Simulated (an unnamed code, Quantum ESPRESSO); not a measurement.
**Ta (Im-3m): phonons and their coupling to the electrons**

Wanted: the coupling constant λ of Ta (Im-3m) at ambient pressure.

Program: Quantum ESPRESSO 7.5. Level of theory: DFT PBE, scalar-relativistic, plane waves, PseudoDojo norm-conserving pseudopotentials. Results are calculated unless marked as measured.

Most raw output is cut from this account.

## 1. Starting point

Symmetry: Im-3m, No. 229, cubic system. Conventional cell: a = 3.303 Å, b = 3.303 Å, c = 3.303 Å, α = 90.00°, β = 90.00°, γ = 90.00°. Ta has 8 Ta at 2.86 Å nearest.

## 2. A first look

Before anything dear is run, a loose run with smearing shows whether this is a metal and how far the cell is from rest.

probe.in reads:

```
 &control
    calculation='scf',
    prefix='x',
    outdir='./tmp',
    pseudo_dir='./pseudo',
    tprnfor=.true.,
    tstress=.true.,
    verbosity='high',
 /
 &system
    ibrav=0,
    nat=1,
    ntyp=1,
    ecutwfc=50.0,
    occupations='smearing',
    smearing='gaussian',
    degauss=0.01,
 /
 &electrons
    conv_thr=1.0d-07,
    mixing_beta=0.7,
    electron_maxstep=100,
 /
ATOMIC_SPECIES
 Ta    180.9479  Ta.upf
CELL_PARAMETERS angstrom
    -1.651280000    1.651280000    1.651280000
     1.651280000   -1.651280000    1.651280000
     1.651280000    1.651280000   -1.651280000
ATOMIC_POSITIONS crystal
 Ta     0.000000000   0.000000000   0.000000000
K_POINTS automatic
 8 8 8 0 0 0
```

Run with:

```bash
> OMP_NUM_THREADS=1 mpirun -n 8 pw.x -nk 8 -in probe.in > probe.out
```

It took 3.2 s on 8 MPI ranks of Intel Xeon at 2.70GHz, shared host; 9.8 s of CPU time.

Read from the output:

```
volume per atom   : 18.01 Å³
pressure          : 0.53 GPa
gap on the k-mesh : 0 eV
```

No gap opens on this mesh, so smearing is kept; the start stands at 0.53 GPa.

## 3. Relaxation

Frequencies change by per cents with a per cent of volume, so the structure is first brought to rest at this level of theory.

relax.in reads:

```
 &control
    calculation='vc-relax',
    prefix='x',
    outdir='./tmp',
    pseudo_dir='./pseudo',
    tprnfor=.true.,
    tstress=.true.,
    forc_conv_thr=2.0d-05,
    etot_conv_thr=1.0d-07,
    nstep=40,
 /
 &system
    ibrav=0,
    nat=1,
    ntyp=1,
    ecutwfc=50.0,
    occupations='smearing',
    smearing='mv',
    degauss=0.02,
 /
 &electrons
    conv_thr=1.0d-11,
    mixing_beta=0.7,
    electron_maxstep=100,
 /
 &ions
 /
 &cell
    press_conv_thr=0.2,
 /
ATOMIC_SPECIES
 Ta    180.9479  Ta.upf
CELL_PARAMETERS angstrom
    -1.651280000    1.651280000    1.651280000
     1.651280000   -1.651280000    1.651280000
     1.651280000    1.651280000   -1.651280000
ATOMIC_POSITIONS crystal
 Ta     0.000000000   0.000000000   0.000000000
K_POINTS automatic
 16 16 16 0 0 0
```

Run with:

```bash
> OMP_NUM_THREADS=1 mpirun -n 8 pw.x -nk 8 -in relax.in > relax.out
```

Elapsed: 13 s, on 8 MPI ranks; 1.7 min of CPU time.

The steps of the relaxation:

```
step  energy less that of the first step (eV)  largest force (eV/Å)  pressure (GPa)  volume (Å³)
   1                                   0.0000                0.0000            2.56        18.01
   2                                  -0.0018                0.0000           -0.13        18.25
   3                                  -0.0018                0.0000            0.00        18.24
   4                                  -0.0018                0.0000            0.00        18.23
   5                                  -0.0026                0.0000            0.08        18.23
```

```
conventional cell, symmetrised  before  after  change
                         a (Å)   3.303  3.316  +0.4 %
                         b (Å)   3.303  3.316  +0.4 %
                         c (Å)   3.303  3.316  +0.4 %
              volume (Å³/atom)   18.01  18.23  +1.2 %
```

The relaxed structure:

```cif
data_structure
_symmetry_space_group_name_H-M 'P 1'
_symmetry_Int_Tables_number 1
_cell_length_a 2.8719
_cell_length_b 2.8719
_cell_length_c 2.8719
_cell_angle_alpha 109.471
_cell_angle_beta 109.471
_cell_angle_gamma 109.471
_cell_volume 18.23
loop_
_atom_site_label
_atom_site_type_symbol
_atom_site_fract_x
_atom_site_fract_y
_atom_site_fract_z
_atom_site_occupancy
Ta1 Ta 0.00000 0.00000 0.00000 1
```

The last row of the table of steps is pw.x's closing run on a basis chosen anew for the final cell, so its energy can jump.

Read from the output:

| Item | Value |
| --- | --- |
| volume per atom | 18.23 Å³ |
| pressure | 0.079 GPa |

The volume changes by +1.2 % from the cell with which this run began.

## 4. Self-consistent run for the response

Perturbation theory inherits every error of the wavefunctions, so the threshold is set near the limit of the arithmetic. Smearing stays on, as the first look found no gap above 0.3 eV.

scf.in reads:

```
 &control
    calculation='scf',
    prefix='x',
    outdir='./tmp',
    pseudo_dir='./pseudo',
    tprnfor=.true.,
    tstress=.true.,
 /
 &system
    ibrav=0,
    nat=1,
    ntyp=1,
    ecutwfc=50.0,
    occupations='smearing',
    smearing='mv',
    degauss=0.02,
 /
 &electrons
    conv_thr=1.0d-12,
    mixing_beta=0.7,
    electron_maxstep=100,
 /
ATOMIC_SPECIES
 Ta    180.9479  Ta.upf
CELL_PARAMETERS angstrom
    -1.658116945    1.658116945    1.658116945
     1.658116945   -1.658116945    1.658116945
     1.658116945    1.658116945   -1.658116945
ATOMIC_POSITIONS crystal
 Ta     0.000000000   0.000000000   0.000000000
K_POINTS automatic
 16 16 16 0 0 0
```

Run with:

```bash
> OMP_NUM_THREADS=1 mpirun -n 8 pw.x -nk 8 -in scf.in > scf.out
```

Wall time 4.3 s (8 MPI ranks); 31 s of CPU time.

The cell stands at 0.079 GPa, close enough for phonons.

## 5. Levels on a dense mesh

The coupling is a sum over pairs of states at the Fermi level and needs a much denser mesh than the density does.

scf_fit.in, as its differences from scf.in of step 4:

```diff
@@ -16,5 +16,6 @@
     degauss=0.02,
+    la2F=.true.,
  /
  &electrons
-    conv_thr=1.0d-12,
+    conv_thr=1.0d-10,
     mixing_beta=0.7,
@@ -31,2 +32,2 @@
 K_POINTS automatic
- 16 16 16 0 0 0
+ 32 32 32 0 0 0
```

Run with:

```bash
> OMP_NUM_THREADS=1 mpirun -n 8 pw.x -nk 8 -in scf_fit.in > scf_fit.out
```

The job ended after 17 s (8 MPI ranks).

Read from the output:

| Property | Result |
| --- | --- |
| pressure | -0.073 GPa |

## 6. Ground state

The run on the dense mesh left its levels for the electron-phonon sums; ph.x needs the ground state on the coarse mesh, so pw.x runs once more in the same folder.

scf.in is that of step 4.

Run with:

```bash
> OMP_NUM_THREADS=1 mpirun -n 8 pw.x -nk 8 -in scf.in > scf.out
```

Elapsed: 4.5 s, on 8 MPI ranks; 34 s of CPU time.

Read from the output:

- pressure: 0.079 GPa

## 7. Linear response on the mesh

Linear response treats each wavevector in the unit cell, with no supercell; the 4×4×4 mesh fixes the range of the force constants to be had. The change of the potential is kept for the electron-phonon matrix elements.

ph.in reads:

```
phonons
 &inputph
    prefix='x',
    outdir='./tmp',
    fildyn='x.dyn',
    tr2_ph=1.0d-18,
    alpha_mix(1)=0.4,
    nmix_ph=8,
    ldisp=.true.,
    nq1=4,
    nq2=4,
    nq3=4,
    electron_phonon='interpolated',
    fildvscf='dvscf',
    el_ph_sigma=0.005,
    el_ph_nsigma=10,
 /
```

Run with:

```bash
> OMP_NUM_THREADS=1 mpirun -n 8 ph.x -nk 8 -in ph.in > ph.out
```

The job ended after 19 min (8 MPI ranks; 2.5 h of CPU time).

Numbers from this step:

```
largest acoustic frequency at the zone centre before the sum rule  : -0.76 cm⁻¹
lowest mode on the q mesh (acoustic ones at the zone centre apart) : 56.27 cm⁻¹
```

Frequencies (cm⁻¹) at each irreducible wavevector; negative means imaginary. Frequencies by wavevector:

```
  q (fractions)  star  mode 1  mode 2  mode 3
          0 0 0     1   -0.76   -0.76   -0.76
       0 0 0.25    12   56.27   76.28   111.4
       0 0 -0.5     6   83.57   127.9   142.1
    0 0.25 0.25    24   86.91   98.05   140.8
 0.25 0.25 0.25     2   114.1   114.1   114.1
0.25 0.25 -0.25     6   104.7   104.7   138.6
 0.25 -0.5 -0.5    12   107.1   133.6   152.5
 -0.5 -0.5 -0.5     1   159.6   159.6   159.6
```

Couplings of single modes at a Gaussian broadening of 0.02 Ry, as ph.x prints them; it sets λ to zero for modes under 20 cm⁻¹. Mode couplings:

```
  q (fractions)  mode  frequency (cm⁻¹)       λ  linewidth γ (GHz)
       0 0 0.25     1             56.27  0.4439              11.01
       0 0 0.25     2             76.28  0.2029               9.25
       0 0 0.25     3             111.4  0.2841               27.6
       0 0 -0.5     1             83.57  0.3898              21.32
       0 0 -0.5     2             127.9   0.661              84.64
       0 0 -0.5     3             142.1  0.1269              20.06
    0 0.25 0.25     1             86.91  0.3899              23.07
    0 0.25 0.25     2             98.05  0.4165              31.36
    0 0.25 0.25     3             140.8  0.2313              35.91
 0.25 0.25 0.25     1             114.1  0.5347              54.52
 0.25 0.25 0.25     2             114.1  0.5347              54.52
 0.25 0.25 0.25     3             114.1  0.5439              55.46
0.25 0.25 -0.25     1             104.7  0.3412              29.26
0.25 0.25 -0.25     2             104.7  0.3412              29.27
0.25 0.25 -0.25     3             138.6  0.2653               39.9
 0.25 -0.5 -0.5     1             107.1  0.4709              42.27
 0.25 -0.5 -0.5     2             133.6  0.3513              49.07
 0.25 -0.5 -0.5     3             152.5  0.0904              16.47
 -0.5 -0.5 -0.5     1             159.6  0.1113               22.2
 -0.5 -0.5 -0.5     2             159.6  0.1153              22.99
 -0.5 -0.5 -0.5     3             159.6   0.112              22.33
```

The acoustic modes at Γ come out as far as 0.8 cm⁻¹ from zero, where they should vanish, a small numerical error.

## 8. Force constants in real space

The dynamical matrices of the mesh are Fourier-transformed to force constants in real space.

q2r.in reads:

```
 &input
    fildyn='x.dyn',
    zasr='crystal',
    flfrc='x.fc',
    la2F=.true.,
 /
```

Run with:

```bash
> q2r.x < q2r.in > q2r.out
```

Run time: 0.74 s. Hardware: 1 thread.

## 9. Dispersion

From the force constants any wavevector is cheap; points of the mesh come back as solved, but for the sum rule and, in polar crystals, the LO-TO term at Γ; the rest is interpolation.

matdyn.in reads:

```
 &input
    asr='crystal',
    flfrc='x.fc',
    flfrq='x.freq',
    flvec='x.modes',
    q_in_band_form=.true.,
    q_in_cryst_coord=.true.,
 /
8
  0.0000000   0.0000000   0.0000000  12  ! GAMMA
  0.5000000  -0.5000000   0.5000000  12  ! H
  0.0000000   0.0000000   0.5000000  12  ! N
  0.0000000   0.0000000   0.0000000  12  ! GAMMA
  0.2500000   0.2500000   0.2500000  12  ! P
  0.5000000  -0.5000000   0.5000000   1  ! H
  0.2500000   0.2500000   0.2500000  12  ! P
  0.0000000   0.0000000   0.5000000   1  ! N
```

Run with:

```bash
> matdyn.x -in matdyn.in > matdyn.out
```

Run time: 0.64 s. Hardware: 1 thread.

This step gave:

| Item | Value |
| --- | --- |
| lowest frequency on the path | 0 cm⁻¹ |
| mean frequency | 108.5 cm⁻¹ |
| Debye temperature (second moment) | 209 K |
| logarithmic mean frequency | 103.1 cm⁻¹ |

Matdyn.x, sum rule crystal. The phonon branches at the labelled points (cm⁻¹):

```
    point  branch 1  branch 2  branch 3
        Γ         0         0         0
  halfway       105       105       139
        H       160       160       160
  halfway       107       134       152
        N        84       128       142
  halfway        56        76       111
        Γ         0         0         0
  halfway        58        58       135
        P       114       114       114
  halfway       102       131       131
        H       160       160       160
jump to P       114       114       114
  halfway        85       119       132
        N        84       128       142
```

Lowest modes at the softest wavevector of the mesh; phase exp(i q.(R + tau)). Modes at q = (0.000, 0.000, 0.250):

```
mode  frequency (cm⁻¹)
   1              56.3
   2              76.3
   3             111.4
```

Displacements in mode 1 (56.3 cm⁻¹), the largest set to 1, in the home cell:
```
Ta1  1.00 -1.00  0.00
```

Displacements in mode 3 (111.4 cm⁻¹), the largest set to 1, in the home cell:
```
Ta1 1.00 1.00 0.00
```

Force constants by pair (phonopy on the run's constants); pairs near half the supercell's span include their periodic images. Pair force constants, by row:

```
atom  neighbour  distance (Å)  third of the trace (eV/Å²)  along the pair's line (eV/Å²)
 Ta1     itself             0                       8.447                              –
 Ta1         Ta         2.872                      -0.913                         -2.154
 Ta1         Ta         3.316                     -0.0231                         0.0544
 Ta1         Ta          4.69                     -0.0512                        -0.5119
 Ta1         Ta         5.499                     -0.0486                        -0.3145
 Ta1         Ta         5.744                      0.0441                         0.2624
 Ta1         Ta         6.632                      0.2444                         0.8423
 Ta1         Ta         7.415                     -0.0225                        -0.0099
```

Harmonic mean-square displacement, third of the trace. Mean-square displacements:

```
T (K)  Ta1 U_eq (Å²)
    0        9.80e-4
  100        0.00209
  300        0.00569
  600        0.01127
```

Mode patterns, pair constants, displacements and means over the zone were worked out by phonopy from the force constants of q2r.x.

All branches are real along the path.

## 10. Sums over the zone

Sums over the zone need many more wavevectors than were solved, so the interpolation is sampled on a dense mesh.

matdyn.in reads:

```
 &input
    asr='crystal',
    flfrc='x.fc',
    dos=.true.,
    fldos='x.dos',
    nk1=19,
    nk2=19,
    nk3=19,
    deltaE=0.3,
    la2F=.true.,
 /
```

Run with:

```bash
> matdyn.x -in matdyn.in > matdyn.out
```

It took 36 s on 1 thread.

Read from the output:

```
share of modes beyond 3i cm⁻¹ on the dense interpolated mesh : 0
electron-phonon coupling constant                            : 1.084
logarithmic mean frequency weighted by the coupling          : 131.3 K
zero-point energy per atom                                   : 20.19 meV
heat capacity at 300 K                                       : 24.35 J/(mol atoms K)
vibrational entropy at 300 K                                 : 42.77 J/(mol atoms K)
```

The phonon density of states has structure finer than the step of the table below, so its rows give means over 5 cm⁻¹, whole bins alone (the curve runs from 0 to 159 cm⁻¹). Peaks (cm⁻¹: height): 82.8: 0.0580, 127.8: 0.0850, 137.7: 0.104.

Tetrahedra. The phonon density of states by wavenumber; means over each step:

wavenumber (cm⁻¹), phonon density of states (1/cm⁻¹/cell) and a bar:
```
        5      0.000 
       10      0.000 
       15      0.001 
       20      0.001 #
       25      0.002 #
       30      0.003 #
       35      0.004 ##
       40      0.005 ##
       45      0.006 ##
       50      0.007 ###
       55      0.009 ####
       60      0.010 #####
       65      0.013 ######
       70      0.016 #######
       75      0.020 #########
       80      0.033 ###############
       85      0.040 ##################
       90      0.031 ##############
       95      0.022 ##########
      100      0.021 #########
      105      0.021 #########
      110      0.023 ##########
      115      0.026 ############
      120      0.027 ############
      125      0.038 #################
      130      0.049 ######################
      135      0.068 ##############################
      140      0.066 #############################
      145      0.020 #########
      150      0.012 #####
      155      0.008 ####
```

Harmonic thermodynamic functions per atom, summed over the density of states scaled to three modes an atom; melting is ignored. Thermodynamic functions:

```
T (K)  F_vib (meV/atom)  S (J/mol-atom/K)  C_V (J/mol-atom/K)
    0             20.19                 0                   0
   50             19.24             6.129                  12
  100             12.99             17.59               20.25
  200            -13.96             33.02               23.63
  300            -53.55             42.77               24.35
  400            -101.7             49.81               24.61
  500            -156.3             55.32               24.73
  600              -216             59.83               24.79
  700            -280.1             63.66               24.83
  800            -347.8             66.98               24.86
  900            -418.8             69.91               24.88
 1000            -492.6             72.53               24.89
```

[end of part 1 of 2]

[Host names and launcher messages were left out of these logs when they were recorded.]

[Logs are printed without paths, hosts, clocks, repeated set-up lines and the standing remarks that a program may print on its own settings, such as how far it seeks lower states.]

[Hosts, paths, dates, database ids (printed as entryN), source tags and the programs' standing remarks are cut or masked in the printed files.]
